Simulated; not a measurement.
## SrTiO3 (Tausonite): G0W0 on DFT+U starts

How do the start's gap and the G0W0 gap of SrTiO3 (Tausonite) follow the U on Ti d?

Program: an electronic-structure code. Level of theory: G0W0 on a series of starts, plane waves, PAW. Results are calculated unless marked as measured.

**The experiments to reproduce.**

- Gap 3.77 eV: direct gap (M0 critical point); spectroscopic ellipsometry, second-derivative fit; 300 K; bulk crystal (commercial single crystal) (“Optical probe of ferroelectric order in bulk and thin film perovskite titanates”, 2013, arxiv:1309.1245).

## (1) The starting structure

Symmetry: Pm-3m, No. 221, cubic system. The conventional cell has a = 3.905 Å, b = 3.905 Å, c = 3.905 Å, α = 90.00°, β = 90.00°, γ = 90.00°. Nearest to Sr lie 12 O at 2.76 Å. Nearest to Ti lie 6 O at 1.95 Å. Nearest to O lie 2 Ti at 1.95 Å and 4 Sr at 2.76 Å. Farther neighbours and most contacts between anions are not listed.

The cell and positions come from the Crystallography Open Database and are kept as given unless a step says otherwise.

## (2) Start PBE

G0W0 replaces the xc potential by the self-energy, built once from these orbitals. Only a window of levels is corrected, while the sums run over the empty bands that the input names. This step takes PAW set soft_1 files.

This step: G0W0 on PBE, plane waves, PAW; PAW set soft_1.

input.yaml reads:

```yaml
crystal:
  lattice:
    - [3.90528, 0.0, 0.0]
    - [0.0, 3.90528, 0.0]
    - [0.0, 0.0, 3.90528]
  atoms:
    - { symbol: Sr, position: [0.5, 0.5, 0.5] }
    - { symbol: Ti, position: [0.0, 0.0, 0.0] }
    - { symbol: O, position: [0.5, 0.0, 0.0] }
    - { symbol: O, position: [0.0, 0.5, 0.0] }
    - { symbol: O, position: [0.0, 0.0, 0.5] }
kpoints:
  mp_grid: { grid: [4, 4, 4] }
hamiltonian:
  xc: pbe
  pseudopotentials: { kind: paw, paw: { folder: soft_1 } }
scf:
  occupations: { method: fixed }
gw:
  n_empty_bands: 248
  ecut_chi: 150.0
  qp_bands: [v2, c2]
  qp_kpoints: band_edges
  screening: { model: contour_deformation }
```

On the command line:

```
$ dft run input.yaml --threads 3 --pin off --max-ram 92160MiB --backend cuda --events-out ev --progress --plain --runs-dir out --devices 1 --max-vram 13GiB
```

Numbers of over 12 decimals in the logs are rounded to 6 here.

The log of the run:

```text
GPUs: using 1 of 1 available (devices: 1).
Engine: dft, x86_64-unknown-linux-gnu
Pseudopotentials: kind: paw
Pseudopotential: Sr, paw, valence charge 10, recommended cutoff 420 eV (normal), soft_1/Sr.paw
Pseudopotential: Ti, paw, valence charge 12, recommended cutoff 420 eV (normal), soft_1/Ti.paw
Pseudopotential: O, paw, valence charge 6, recommended cutoff 420 eV (normal), soft_1/O.paw
Functional definition: PBE
  parameter kappa = 0.804
  parameter beta = 0.066725
  exchange = pbe_x(kappa = kappa, mu = beta*pi^2/3)
  correlation = pbe_c(beta = beta)
device memory: the entry about to start is reckoned to put 0.6 GiB on a device that reports 39.4 GiB free (of which the cap on the GPU budget leaves the run 13.0 GiB)
GPU FFT provider: cuFFT
GPU libraries: cuBLAS 13.8.2, cuFFT 12.4.0, cuSOLVER 12.3.4
Crystal: 5 atoms, lattice volume = 59.560 Å³
Basis set: ecut = 420 eV, 1189 PW (Γ)
Bands: 25, of which v1, the nominal top of the filled ones, is band 20 counted from 1 (19 counted from 0)
Symmetry: 48 space group operations
Space group: Pm-3m (ITA 221), of the structure as read, at distance tolerance 3.9e-5 Å
k-points: 10 of 64
Non-local potential: Sr, projectors of the file, l = 0: 3, l = 1: 2, l = 2: 2
Non-local potential: Ti, projectors of the file, l = 0: 3, l = 1: 2, l = 2: 3, l = 3: 1
Non-local potential: O, projectors of the file, l = 0: 2, l = 1: 2, l = 2: 1
PAW form: soft (Blöchl's): semilocal exchange-correlation on the pseudo side does not see the compensation charge
PAW one-centre angular grid: Sr, 110 points (default); XC on 64 Gauss nodes
PAW one-centre angular grid: Ti, 590 points (default); XC on 64 Gauss nodes
PAW one-centre angular grid: O, 110 points (default); XC on 64 Gauss nodes
Initial density: superposition of atomic densities (chi_scale 0.1, normalization cell, long waves kept (reshape's long-wave potential 0.00 eV rms))
Initial wavefunctions: pseudopotential atomic-orbital guess
GPU buffer pool allocated for 19683 grid points (all kernels)
GPU transforms: local potential and band sums: pruned to the plane-wave sphere, on 25×27×27
Functional: x = pbe(κ = 0.804, μ = 0.219515), c = pbe(β = 0.066725)
SCF iter   1: F=—  HF=-7754.623308 eV  |F-HF|=—  |Δ(HF+E_count)|=         —  Δρ=4.99e-2  dr2=1.45e0  ethr=3.10e-3  ⟨swp⟩=4.2  Hψ=1029  notcnv=0  defer=22
preconditioner: auto → Resta (q_TF=auto, 2.553 Å⁻¹)  ε∞=5.2  [insulator: Δε(μ)=2.219 eV  Ē_g=12.922 eV  n_scr=18 (ndim 8)  ℏωp=26.4 eV  f_vac=0.000  ε∞_Penn≈5.2]
SCF iter   2: F=—  HF=-7754.485718 eV  |F-HF|=—  |Δ(HF+E_count)|=   1.38e-1  Δρ=2.74e-2  dr2=3.85e-1  ethr=3.10e-3  ⟨swp⟩=2.0  Hψ=369  notcnv=0  defer=15
SCF iter   3: F=—  HF=-7754.490329 eV  |F-HF|=—  |Δ(HF+E_count)|=   4.61e-3  Δρ=1.62e-2  dr2=1.58e-1  ethr=9.63e-4  ⟨swp⟩=2.1  Hψ=462  notcnv=0  defer=20
SCF iter   4: F=—  HF=-7754.475410 eV  |F-HF|=—  |Δ(HF+E_count)|=   1.49e-2  Δρ=5.42e-3  dr2=1.21e-2  ethr=3.96e-4  ⟨swp⟩=2.3  Hψ=382  notcnv=0  defer=20
SCF iter   5: F=—  HF=-7754.479453 eV  |F-HF|=—  |Δ(HF+E_count)|=   4.04e-3  Δρ=1.42e-3  dr2=8.53e-4  ethr=3.02e-5  ⟨swp⟩=2.6  Hψ=471  notcnv=0  defer=24
SCF iter   6: F=—  HF=-7754.480148 eV  |F-HF|=—  |Δ(HF+E_count)|=   6.95e-4  Δρ=2.71e-4  dr2=3.94e-5  ethr=2.13e-6  ⟨swp⟩=2.5  Hψ=434  notcnv=0  defer=25
SCF iter   7: F=—  HF=-7754.480216 eV  |F-HF|=—  |Δ(HF+E_count)|=   6.84e-5  Δρ=8.87e-5  dr2=5.66e-6  ethr=9.86e-8  ⟨swp⟩=2.0  Hψ=387  notcnv=0  defer=15
SCF iter   8: F=—  HF=-7754.480217 eV  |F-HF|=—  |Δ(HF+E_count)|=   1.35e-6  Δρ=1.93e-5  dr2=2.26e-7  ethr=1.41e-8  ⟨swp⟩=2.5  Hψ=389  notcnv=0  defer=15
SCF iter   9: F=-7754.480217 eV  HF=-7754.480217 eV  |F-HF|=2.20e-9  |Δ(HF+E_count)|=   4.55e-8  Δρ=2.30e-6  dr2=3.09e-9  ethr=2.50e-10  ⟨swp⟩=9.4  Hψ=984  notcnv=0
SCF 1 converged in 9 iterations: F = -7754.480217 eV  dr2 = 3.09e-9
[...]
device memory: the entry about to start is reckoned to put 0.7 GiB on a device that reports 40.3 GiB free (of which the cap on the GPU budget leaves the run 13.0 GiB)
NSCF: frozen V_eff on 10 k-points, pencils in batches of 32, up to order 100
[...]
device memory: the entry about to start is reckoned to put 3.6 GiB on a device that reports 49.2 GiB free (of which the cap on the GPU budget leaves the run 13.0 GiB)
NSCF: frozen V_eff on 10 k-points
G₀W₀ screening: q 1/10
[... further progress lines ...]
SCF converged after 9 iterations
Free energy (F): -7754.480217 eV
Harris-Foulkes:  -7754.480217 eV  (|F-HF|=2.20e-9)
Internal energy: -7754.480217 eV  (E = F + TS)
E sigma→0 (E₀):  -7754.480217 eV
Fermi energy:    9.965625 eV
--- Per-component energies (eV) ---
  E_band       = -206.063134
  E_kinetic    = 1022.195433
  E_local      = -2455.870121  (includes V_loc(G=0)·N_el)
  E_nonlocal   = 447.031024
  E_hartree    = 851.731704
  E_xc         = -510.500355
  E_vxc        = -580.830245  (∫ρ·V_xc dr)
  E_paw        = -4217.975206  (= ΣΔE_a)
  E_vpaw       = -342.054259  (= ΣTr[D̂ρ^β])
  E_aug_tail   = 0.002245  (compensation charges beyond the density's cutoff)
  E_ewald      = -2891.094941
  E_smearing   = -0.000000  (= −TS)
  E_closure    = -0.000000  (closes the sum)
  Σ components = -7754.480217   (vs F -7754.480217, Δ=0.00e0)
--- Band table (eV; the first three rows and the last of 10) ---
  k-point 0: bands = [... 16 lower, 8.7976, 9.6269, 9.6269, 9.6269, 11.8380, 11.8380, 11.8380, 14.2923, ... 1 higher]
  k-point 1: bands = [... 16 lower, 8.3073, 8.3641, 9.3844, 9.3844, 11.9183, 12.8943, 12.8943, 14.3013, ... 1 higher]
  k-point 2: bands = [... 16 lower, 7.6173, 7.9967, 9.2503, 9.2503, 12.0026, 13.7559, 13.7559, 14.3067, ... 1 higher]
  k-point 9: bands = [... 16 lower, 6.2415, 9.9656, 9.9656, 9.9656, 14.4354, 14.4354, 14.4354, 16.9445, ... 1 higher]
--- G₀W₀: contour deformation, 7 samples at zero and on the imaginary axis and 2 off it, 64 q-points, 248 empty bands' worth ---
  eigenvalues of the whole cell's RPA ε∞ on this k-mesh (on a slab, of 1 + 4πα/V) = 6.5417, 6.5417, 6.5417; static W/v taken at q = 0 is 0.152866
  bands read: the sum over 268 bands ends inside a degenerate multiplet in 2 slots, whose members it reads at an even weight; the widest, k=9: bands 268 to 270 (counted from 1) at 1/3 each
  gw.qp_kpoints: band_edges: 6 of 10 stored k-points solved, in 1 pass; an edge of the gap read off the rows below is read off those points alone
    valence top: of the k-points left out ik 7 came nearest to being solved in a further pass, in band 20 (counted from 1, as in the quasiparticle table): it holds the edge there only if its correction is more favourable than any solved in that band by at least 0.521 eV; those differ by 0.040 eV
    conduction bottom: of the k-points left out ik 3 came nearest to being solved in a further pass, in band 21 (counted from 1, as in the quasiparticle table): it holds the edge there only if its correction is more favourable than any solved in that band by at least 1.014 eV; those differ by 0.074 eV
    ik  band        ε_KS         Σx   Σc(E_QP)       V_xc       Z   E_QP_lin       E_QP  E_QP is
     0    19      9.6269   -26.3914     4.4803   -21.5155  0.7250     9.2281     9.2313  root
     0    20      9.6269   -26.3914     4.4803   -21.5155  0.7250     9.2281     9.2313  root
     0    21     11.8380   -12.6250    -6.5376   -20.3031  0.7368    13.0070    12.9785  root
     0    22     11.8380   -12.6250    -6.5376   -20.3031  0.7368    13.0070    12.9785  root
     1    19      9.3844   -26.1349     4.4662   -21.2600  0.7231     8.9722     8.9757  root
     1    20      9.3844   -26.1349     4.4662   -21.2600  0.7231     8.9722     8.9757  root
     1    21     11.9183   -12.7745    -6.6499   -20.5858  0.7337    13.1100    13.0796  root
     1    22     12.8943   -14.2172    -6.5125   -21.8816  0.7136    14.0811    14.0462  root
     2    19      9.2503   -26.1212     4.5632   -21.1271  0.7219     8.8154     8.8195  root
     2    20      9.2503   -26.1212     4.5632   -21.1271  0.7219     8.8154     8.8195  root
     2    21     12.0026   -12.9439    -6.7733   -20.9010  0.7302    13.2188    13.1863  root
     2    22     13.7559   -14.8731    -7.1378   -23.2091  0.6886    15.0041    14.9542  root
     5    19      8.4088   -24.8810     4.9053   -19.4431  0.6995     7.8672     7.8763  root
     5    20      9.8782   -25.8884     4.6647   -20.8245  0.7159     9.4756     9.4791  root
[...]
8    22     14.0457   -14.5478    -7.5875   -23.3448  0.6815    15.3112    15.2553  root
     9    19      9.9656   -26.0821     4.6762   -21.0149  0.7164     9.5714     9.5747  root
     9    20      9.9656   -26.0821     4.6762   -21.0149  0.7164     9.5714     9.5747  root
     9    21     14.4354   -14.5039    -8.0759   -23.7947  0.6670    15.7122    15.6504  root
     9    22     14.4354   -14.5039    -8.0759   -23.7947  0.6670    15.7122    15.6504  root
```

Elapsed: 12 s, on 1 × NVIDIA H100 80GB HBM3 (shared by 6 runs) with 3 threads of AMD EPYC 7R13 (Zen 3), shared host; peak memory 1.2 GiB; 17 s of CPU time.

The column dr2 measures how far the density is from self-consistency, as an energy; F and HF (Harris–Foulkes) agree once it is small.

This step gave:

```
bands summed                                 : 268
RPA ε∞ on this mesh (eigenvalues)            : 6.542, 6.542, 6.542
plane waves in the screening matrix          : 251
q-points in the mesh                         : 64
G0W0 gap on the mesh                         : 3.404 eV
k of the valence top                         : -0.5, -0.5, -0.5
k of the conduction bottom                   : 0, 0, 0
starting gap on the mesh                     : 1.872 eV
Z at the valence top                         : 0.7164
Z at the conduction bottom                   : 0.7368
least direct G0W0 gap on the computed points : 3.747 eV
```

The gap on the mesh goes from 1.87 eV to 3.40 eV, a correction of +1.53 eV. Between the two edge states, bare exchange in place of the xc potential would open the gap by 12.75 eV, and correlation takes back 11.21 eV.

## (3) Start PBE+U(Ti-d,3)

A Hubbard term shifts the chosen shell in the start, and with it the screening and the orbitals.

This step: G0W0 on PBE+U, plane waves, PAW; PAW set soft_1.

input.yaml, as its differences from that of step 2:

```diff
@@ -15,2 +15,5 @@
   xc: pbe
+  hubbard:
+    projectors: ortho-atomic
+    sites: [{ species: Ti, l: d, u_eff: 3.0 }]
   pseudopotentials: { kind: paw, paw: { folder: soft_1 } }
```

The log of the run:

```text
GPUs: using 1 of 1 available (devices: 1).
[...]
GPU FFT provider: cuFFT
GPU libraries: cuBLAS 13.8.2, cuFFT 12.4.0, cuSOLVER 12.3.4
Crystal: 5 atoms, lattice volume = 59.560 Å³
Basis set: ecut = 420 eV, 1189 PW (Γ)
Bands: 25, of which v1, the nominal top of the filled ones, is band 20 counted from 1 (19 counted from 0)
[... 1 set-up line left out ...]
[...]
k-points: 10 of 64
[...]
GPU buffer pool allocated for 19683 grid points (all kernels)
[...]
SCF iter   1: F=—  HF=-7752.184850 eV  |F-HF|=—  |Δ(HF+E_count)|=         —  Δρ=5.90e-2  dr2=2.45e0  ethr=3.10e-3  ⟨swp⟩=4.4  Hψ=1373  notcnv=0  defer=21
[...]
SCF iter   9: F=-7751.851005 eV  HF=-7751.851005 eV  |F-HF|=1.26e-10  |Δ(HF+E_count)|=   1.37e-8  Δρ=2.15e-6  dr2=2.27e-9  ethr=2.50e-10  ⟨swp⟩=9.3  Hψ=977  notcnv=0
SCF 1 converged in 9 iterations: F = -7751.851005 eV  dr2 = 2.27e-9
[...]
Occupation matrices written to <dir>
[...]
0    19      9.7077   -26.4027     4.4715   -21.4610  0.7335     9.2336     9.2376  root
     0    20      9.7077   -26.4027     4.4715   -21.4610  0.7335     9.2336     9.2376  root
     0    21     12.3178   -12.4755    -6.5018   -19.5241  0.7389    12.8699    12.8646  root
     0    22     12.3178   -12.4755    -6.5018   -19.5241  0.7389    12.8699    12.8646  root
     1    19      9.4675   -26.1442     4.4626   -21.1863  0.7317     8.9677     8.9723  root
     1    20      9.4675   -26.1442     4.4626   -21.1863  0.7317     8.9677     8.9723  root
     1    21     12.3925   -12.6248    -6.6107   -19.8036  0.7357    12.9664    12.9606  root
     1    22     13.2642   -13.9263    -6.5643   -21.1916  0.7178    13.9757    13.9651  root
[...]
9    19     10.0946   -26.1767     4.6853   -21.0170  0.7261     9.6159     9.6202  root
     9    20     10.0946   -26.1767     4.6853   -21.0170  0.7261     9.6159     9.6202  root
     9    21     14.6482   -14.2774    -7.9686   -23.1488  0.6777    15.5791    15.5510  root
     9    22     14.6482   -14.2774    -7.9686   -23.1488  0.6777    15.5791    15.5510  root
[key lines of the parts left out:]
SCF converged after 9 iterations
Free energy (F): -7751.851005 eV
Fermi energy:    10.094607 eV
```

Wall time 8.5 s (1 × NVIDIA H100 80GB HBM3 (shared by 6 runs) with 3 threads); peak memory 1.2 GiB; 11 s of CPU time.

This step gave:

* bands summed: 268
* RPA ε∞ on this mesh (eigenvalues): 5.904, 5.904, 5.904
* plane waves in the screening matrix: 251
* q-points in the mesh: 64
* G0W0 gap on the mesh: 3.244 eV
* k of the valence top: -0.5, -0.5, -0.5
* k of the conduction bottom: 0, 0, 0
* starting gap on the mesh: 2.223 eV
* Z at the valence top: 0.7261
* Z at the conduction bottom: 0.7389
* least direct G0W0 gap on the computed points: 3.627 eV

Against the run with 4×4×4 mesh, 248 empty bands, screening to 150 eV, PAW set soft_1 files on PBE, the gap moves by −0.16 eV, while the start moved by +0.35 eV.

## (4) Start PBE+U(Ti-d,6)

input.yaml, as its differences from that of step 3:

```diff
@@ -17,3 +17,3 @@
     projectors: ortho-atomic
-    sites: [{ species: Ti, l: d, u_eff: 3.0 }]
+    sites: [{ species: Ti, l: d, u_eff: 6.0 }]
   pseudopotentials: { kind: paw, paw: { folder: soft_1 } }
```

The log of the run:

```text
GPUs: using 1 of 1 available (devices: 1).
[...]
GPU FFT provider: cuFFT
GPU libraries: cuBLAS 13.8.2, cuFFT 12.4.0, cuSOLVER 12.3.4
Crystal: 5 atoms, lattice volume = 59.560 Å³
Basis set: ecut = 420 eV, 1189 PW (Γ)
Bands: 25, of which v1, the nominal top of the filled ones, is band 20 counted from 1 (19 counted from 0)
[... 1 set-up line left out ...]
[...]
k-points: 10 of 64
[...]
1    22     13.7238   -13.6058    -6.6209   -20.3553  0.7216    13.8527    13.8524  root
[...]
9    19     10.2300   -26.2814     4.6938   -21.0199  0.7360     9.6569     9.6623  root
     9    20     10.2300   -26.2814     4.6938   -21.0199  0.7360     9.6569     9.6623  root
     9    21     14.9222   -14.0140    -7.8694   -22.3848  0.6873    15.4304    15.4236  root
     9    22     14.9222   -14.0140    -7.8694   -22.3848  0.6873    15.4304    15.4236  root
[key lines of the parts left out:]
SCF converged after 9 iterations
Free energy (F): -7749.346707 eV
Fermi energy:    10.229972 eV
```

Wall time 15 s (1 × NVIDIA H100 80GB HBM3 (shared by 6 runs) with 3 threads); peak memory 1.2 GiB; 19 s of CPU time.

Numbers from this step:

| Quantity | Value |
| --- | --- |
| bands summed | 268 |
| RPA ε∞ on this mesh (eigenvalues) | 5.420, 5.420, 5.420 |
| plane waves in the screening matrix | 251 |
| G0W0 gap on the mesh | 3.080 eV |
| k of the valence top | -0.5, -0.5, -0.5 |
| k of the conduction bottom | 0, 0, 0 |
| starting gap on the mesh | 2.666 eV |
| least direct G0W0 gap on the computed points | 3.502 eV |

Against the run with 4×4×4 mesh, 248 empty bands, screening to 150 eV, PAW set soft_1 files on PBE+U(Ti-d,3), the gap moves by −0.16 eV, while the start moved by +0.44 eV.

## (5) Start PBE+U(Ti-d,10)

input.yaml, as its differences from that of step 4:

```diff
@@ -17,3 +17,3 @@
     projectors: ortho-atomic
-    sites: [{ species: Ti, l: d, u_eff: 6.0 }]
+    sites: [{ species: Ti, l: d, u_eff: 10.0 }]
   pseudopotentials: { kind: paw, paw: { folder: soft_1 } }
```

The log of the run:

```text
GPUs: using 1 of 1 available (devices: 1).
[...]
GPU FFT provider: cuFFT
GPU libraries: cuBLAS 13.8.2, cuFFT 12.4.0, cuSOLVER 12.3.4
Crystal: 5 atoms, lattice volume = 59.560 Å³
Basis set: ecut = 420 eV, 1189 PW (Γ)
Bands: 25, of which v1, the nominal top of the filled ones, is band 20 counted from 1 (19 counted from 0)
[... 1 set-up line left out ...]
[...]
k-points: 10 of 64
[...]
1    22     14.0320   -16.3942    -6.1604   -23.1737  0.7437    14.6567    14.6512  root
[...]
9    19     10.4143   -26.4294     4.7036   -21.0245  0.7487     9.7059     9.7130  root
     9    20     10.4143   -26.4294     4.7036   -21.0245  0.7487     9.7059     9.7130  root
     9    21     15.4312   -13.6145    -7.7286   -21.1466  0.6998    15.2355    15.2347  root
     9    22     15.4312   -13.6145    -7.7286   -21.1466  0.6998    15.2355    15.2347  root
[key lines of the parts left out:]
SCF converged after 9 iterations
Free energy (F): -7746.236523 eV
Fermi energy:    10.414314 eV
```

Wall time 17 s (1 × NVIDIA H100 80GB HBM3 (shared by 6 runs) with 3 threads); peak memory 1.2 GiB; 20 s of CPU time.

Numbers from this step:

```yaml
bands_summed: 268
rpa_eps_infinity_on_this_mesh_eigenvalues: 4.966, 4.966, 4.966
plane_waves_in_the_screening_matrix: 251
g0w0_gap_on_the_mesh: 2.886 eV
k_of_the_valence_top: -0.5, -0.5, -0.5
k_of_the_conduction_bottom: 0, 0, 0
starting_gap_on_the_mesh: 3.455 eV
least_direct_g0w0_gap_on_the_computed_points: 3.358 eV
```

Against the run with 4×4×4 mesh, 248 empty bands, screening to 150 eV, PAW set soft_1 files on PBE+U(Ti-d,6), the gap moves by −0.19 eV, while the start moved by +0.79 eV.

## (6) The series

All with 4×4×4 mesh, 248 empty bands, screening to 150 eV, PAW set soft_1 files. Times are wall times on 1 × NVIDIA H100 80GB HBM3 (shared by 6 runs) with 3 threads of AMD EPYC 7R13 (Zen 3), shared host, good to a factor of about two.

```csv
U on Ti d (eV),starting gap (eV),G0W0 gap (eV),shift (eV),mean RPA ε∞,time
0,1.87,3.40,+1.53,6.54,12 s
3,2.22,3.24,+1.02,5.90,8.5 s
6,2.67,3.08,+0.41,5.42,15 s
10,3.46,2.89,−0.57,4.97,17 s
```

## (7) Summary of results

| Item | Value |
| --- | --- |
| PBE | start 1.87 eV, G0W0 3.40 eV |
| PBE+U(Ti-d,3) | start 2.22 eV, G0W0 3.24 eV |
| PBE+U(Ti-d,6) | start 2.67 eV, G0W0 3.08 eV |
| PBE+U(Ti-d,10) | start 3.46 eV, G0W0 2.89 eV |
| known limits | not at the basis limit; no spin-orbit coupling; coarse k mesh |

In words: From 0 to 10 eV the starting gap changes by +1.58 eV and the G0W0 gap by −0.52 eV, while the mean ε∞ goes from 6.54 to 4.97. The correction changes sign near 7.68 eV, where start and G0W0 agree at about 3.00 eV. Against experiment, by G0W0@PBE: the direct gap of 3.75 eV lies −0.02 eV from the measured 3.77 eV (direct, 300 K, 2013). An exciton line or allowed optical edge lies below the quasiparticle gap by the binding energy; a forbidden edge can push the onset above it. The fundamental gap at the top of the series is 2.89 eV. These are gaps on a coarse mesh. The calculation has static nuclei and no excitons; a measured gap holds zero-point and thermal motion, which mostly lowers it. Bands and cutoff are finite, so the gap is not at the basis limit. The miss can reach some tenths of an eV and take either sign; the mesh is an error of its own. The 4×4×4 mesh is coarse for this cell (its supercell is 16 Å along the shortest edge). The RPA ε∞ on it, from the PBE start, is 6.54; such meshes misread the long-range screening, most where the gap is narrow. This is the ideal cubic cell; many perovskites, halides above all, are cubic only on average, and local tilts or off-centring can widen the gap. The many-body steps are scalar-relativistic: spin-orbit coupling is not in them.

[Paths, hosts, dates, memory and timing lines, banners, echoed tables and standing remarks are left out of the program output.]

[Logs are printed without paths, hosts, clocks, repeated set-up lines and the standing remarks that a program may print on its own settings, such as how far it seeks lower states.]

[Runs of the session that timed out or met a known fault of the program may be left out.]

[Cells called generated may have been cut or substituted from an entry of the Crystallography Open Database or the Materials Project.]

[Hosts, paths, dates, database ids (printed as entryN), source tags and the programs' standing remarks are cut or masked in the printed files.]
